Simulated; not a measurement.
**Magnetic state of GdSi2Ir2 from several starts**

Wanted: the moments of GdSi2Ir2 and the energy of each order that was tried.

Program: an electronic-structure code. Level of theory: PBEsol with U = 6 eV on Gd f; plane-wave spin-polarised DFT, collinear, default PAW files, self-consistent single point. Results are calculated unless marked as measured.

This is a report of a sequence of runs, with most program output left out.

### Step 1. Set-up

It takes space group I4/mmm (No. 139, tetragonal). The conventional cell has a = 4.095 Å, b = 4.095 Å, c = 10.073 Å, α = 90.00°, β = 90.00°, γ = 90.00°. Nearest to Gd lie 10 Si at 3.15 to 3.81 Å and 8 Ir at 3.25 Å. Si has 4 Ir at 2.42 Å and 1 Si at 2.46 Å and 5 Gd at 3.15 to 3.81 Å nearest. Ir has 4 Si at 2.42 Å and 4 Ir at 2.90 Å and 4 Gd at 3.25 Å nearest. Farther neighbours are not listed.

### Step 2. Run 1 (ferro +)

A self-consistent run from these starting moments shows which magnetic state they lead to.

All moments start parallel, the simplest order.

input.yaml reads:

```yaml
crystal:
  lattice:
    - [-2.047391, 2.047391, 5.036459]
    - [2.047391, -2.047391, 5.036459]
    - [2.047391, 2.047391, -5.036459]
  atoms:
    - { symbol: Gd, position: [0.0, 0.0, 0.0], spin: 7.0 }
    - { symbol: Si, position: [0.622078, 0.622078, 0.0] }
    - { symbol: Si, position: [0.377922, 0.377922, 0.0] }
    - { symbol: Ir, position: [0.25, 0.75, 0.5] }
    - { symbol: Ir, position: [0.75, 0.25, 0.5] }
magnetization:
  spin_polarized: true
kpoints:
  mp_grid: { grid: [12, 12, 12] }
hamiltonian:
  xc: pbesol
  hubbard: { sites: [{ species: Gd, l: f, u_eff: 6.0 }] }
scf:
  occupations: { method: fermi_dirac, width: 0.1 }
checkpoint:
  write: ground.run
  compress: false
  write_wavefunctions: false
  write_every: 100000
```

Command:

```
$ dft run input.yaml --threads 8 --pin off --max-ram 15360MiB --backend cpu --events-out ev --progress --plain --runs-dir out
```

The job ended after 13 s (8 threads of Arm Neoverse V2, shared host; peak memory 1.3 GiB).

Site moment by atom:

| atom | site moment (μB) |
| --- | --- |
| Gd1 | 7.08 |
| Si2 | -0.01 |
| Si3 | -0.01 |
| Ir4 | -0.01 |
| Ir5 | -0.01 |

The run ends ferromagnetic, with moments up to 7.08 μB.

### Step 3. Start 2: antiferro q=(0,0,1/2) +−

Wavevectors q are in fractions of the reciprocal vectors of the first cell as typed.

Now an order with opposed moments, at the same cutoff and smearing.

This order needs a doubled cell of 10 atoms.

input.yaml, the sections that differ from step 2:

```yaml
crystal:
  lattice:
    - [-2.047391, 2.047391, 5.036459]
    - [2.047391, -2.047391, 5.036459]
    - [4.094782, 4.094782, -10.072918]
  atoms:
    - { symbol: Gd, position: [0.0, 0.0, 0.0], spin: 7.0 }
    - { symbol: Gd, position: [0.0, 0.0, 0.5], spin: -7.0 }
    - { symbol: Si, position: [0.622078, 0.622078, 0.0] }
    - { symbol: Si, position: [0.622078, 0.622078, 0.5] }
    - { symbol: Si, position: [0.377922, 0.377922, 0.0] }
    - { symbol: Si, position: [0.377922, 0.377922, 0.5] }
    - { symbol: Ir, position: [0.25, 0.75, 0.25] }
    - { symbol: Ir, position: [0.25, 0.75, 0.75] }
    - { symbol: Ir, position: [0.75, 0.25, 0.25] }
    - { symbol: Ir, position: [0.75, 0.25, 0.75] }
kpoints:
  mp_grid: { grid: [12, 12, 6] }
output:
  write_density: true
  write_potential: true
  elf: true
  volumetric_format: npy
# magnetization, hamiltonian, scf, checkpoint: as in step 2
```

The job ended after 43 s (8 threads; peak memory 3.5 GiB; 5.4 min of CPU time).

Site moment by atom:

| atom | site moment (μB) |
| --- | --- |
| Gd1 | 7.10 |
| Gd2 | -7.10 |
| Si3 | 0.00 |
| Si4 | 0.00 |
| Si5 | 0.00 |
| Si6 | 0.00 |
| Ir7 | 0.00 |
| Ir8 | 0.00 |
| Ir9 | 0.00 |
| Ir10 | 0.00 |

The run ends antiferromagnetic, with moments up to 7.10 μB, 1.24 meV an atom below the first run in free energy.

### Step 4. Run 3 (antiferro q=(1/2,1/2,1/2) +−)

This order needs a doubled cell of 10 atoms.

This run holds the same structure in another cell (a 5.809 → 11.619 Å, b 5.809 → 10.073 Å, c 11.619 → 4.095 Å, α 138.7 → 90.0°, β 138.7 → 69.4°, γ 59.8 → 29.9°).

input.yaml, the sections that differ from step 3:

```yaml
crystal:
  lattice:
    - [-4.094782, 4.094782, 10.072918]
    - [0.0, 0.0, 10.072918]
    - [0.0, 4.094782, 0.0]
  atoms:
    - { symbol: Gd, position: [0.0, 0.0, 0.0], spin: 7.0 }
    - { symbol: Gd, position: [0.5, 0.0, 0.0], spin: -7.0 }
    - { symbol: Si, position: [0.0, 0.622078, 0.0] }
    - { symbol: Si, position: [0.5, 0.622078, 0.0] }
    - { symbol: Si, position: [0.0, 0.377922, 0.0] }
    - { symbol: Si, position: [0.5, 0.377922, 0.0] }
    - { symbol: Ir, position: [0.5, 0.75, 0.5] }
    - { symbol: Ir, position: [0.0, 0.75, 0.5] }
    - { symbol: Ir, position: [0.0, 0.25, 0.5] }
    - { symbol: Ir, position: [0.5, 0.25, 0.5] }
kpoints:
  mp_grid: { grid: [6, 12, 12] }
# magnetization, hamiltonian, scf, checkpoint: as in step 3
# output: removed
```

The job ended after 26 s (8 threads; peak memory 2.6 GiB; 3.2 min of CPU time).

Site moment by atom:

| atom | site moment (μB) |
| --- | --- |
| Gd1 | 7.10 |
| Gd2 | -7.10 |
| Si3 | 0.00 |
| Si4 | 0.00 |
| Si5 | 0.00 |
| Si6 | 0.00 |
| Ir7 | 0.00 |
| Ir8 | 0.00 |
| Ir9 | 0.00 |
| Ir10 | 0.00 |

The run ends antiferromagnetic, with moments up to 7.10 μB, 1.78 meV an atom below the first run in free energy.

### Step 5. Run 4 (antiferro q=(0,1/2,0) +−)

The cell is doubled to 10 atoms to hold this order.

This run holds the same structure in another cell (a 11.619 → 5.809 Å, b 10.073 → 11.619 Å, c 4.095 → 5.809 Å, α 90.0 → 138.7°, β 69.4 → 138.7°, γ 29.9 → 59.8°).

input.yaml, the sections that differ from step 4:

```yaml
crystal:
  lattice:
    - [-2.047391, 2.047391, 5.036459]
    - [4.094782, -4.094782, 10.072918]
    - [2.047391, 2.047391, -5.036459]
  atoms:
    - { symbol: Gd, position: [0.0, 0.0, 0.0], spin: 7.0 }
    - { symbol: Gd, position: [0.0, 0.5, 0.0], spin: -7.0 }
    - { symbol: Si, position: [0.622078, 0.311039, 0.0] }
    - { symbol: Si, position: [0.622078, 0.811039, 0.0] }
    - { symbol: Si, position: [0.377922, 0.188961, 0.0] }
    - { symbol: Si, position: [0.377922, 0.688961, 0.0] }
    - { symbol: Ir, position: [0.25, 0.375, 0.5] }
    - { symbol: Ir, position: [0.25, 0.875, 0.5] }
    - { symbol: Ir, position: [0.75, 0.125, 0.5] }
    - { symbol: Ir, position: [0.75, 0.625, 0.5] }
kpoints:
  mp_grid: { grid: [12, 6, 12] }
# magnetization, hamiltonian, scf, checkpoint: as in step 4
```

Run time: 60 s. Hardware: 8 threads; peak memory 5 GiB; 7.7 min of CPU time.

The run ends antiferromagnetic, with moments up to 7.08 μB, 0.167 meV an atom below the first run in free energy.

### Step 6. Energies of the orders

Lowest of the starts tried; no proof of the ground state. Ranking, by row:

| typed order | final state | order kept | energy over the lowest (meV an atom) | energy (meV a magnetic atom) | largest moment (μB) | net moment (μB a cell) | atoms |
| --- | --- | --- | --- | --- | --- | --- | --- |
| antiferro q=(1/2,1/2,1/2) +- | antiferromagnetic | yes | 0 | 0 | 7.099 | 0 | 10 |
| antiferro q=(0,0,1/2) +- | antiferromagnetic | yes | 0.537 | 2.687 | 7.095 | 0 | 10 |
| antiferro q=(0,1/2,0) +- | antiferromagnetic | yes | 1.615 | 8.075 | 7.076 | 0 | 10 |
| ferro + | ferromagnetic | yes | 1.782 | 8.911 | 7.078 | 7.16 | 5 |

### Step 7. What came out

- lowest state found: antiferromagnetic (typed antiferro q=(1/2,1/2,1/2) +−)
- largest site moment in that state: 7.10 μB
- net moment a cell in that state: 0 μB
- next state: antiferromagnetic, 2.69 meV a magnetic atom higher

In words: Of the runs that finished, the antiferromagnetic state from the start «antiferro q=(1/2,1/2,1/2) +−» lies lowest, with moments up to 7.10 μB, 2.7 meV a magnetic atom below the next, another antiferromagnetic state. The moments on Gd change by no more than 1 % between the orders, so they keep their size.

What this leaves open: Only free energies at a smearing of 0.1 eV are compared; with states at the Fermi level the differences shift at zero width. Only 4 distinct collinear end states were compared; further patterns, canted and longer-period orders are not in the ranking. The cell is a computed entry of a database, at its computed volume; whether it is the phase that this substance takes at low temperature was not checked, so the results belong to this structure alone. The 4f shell is half filled, so it carries no orbital moment to first order.

[Logs and program files are shortened in this print: banners, set-up blocks, solver, clock and traceback lines can be left out without a mark of their own.]

[Logs are printed without paths, hosts, clocks, repeated set-up lines and the standing remarks that a program may print on its own settings, such as how far it seeks lower states.]

[Hosts, paths, dates, database ids (printed as entryN), source tags and the programs' standing remarks are cut or masked in the printed files.]

[Where a cell is said to come from a database of computed structures, the database is the Materials Project.]
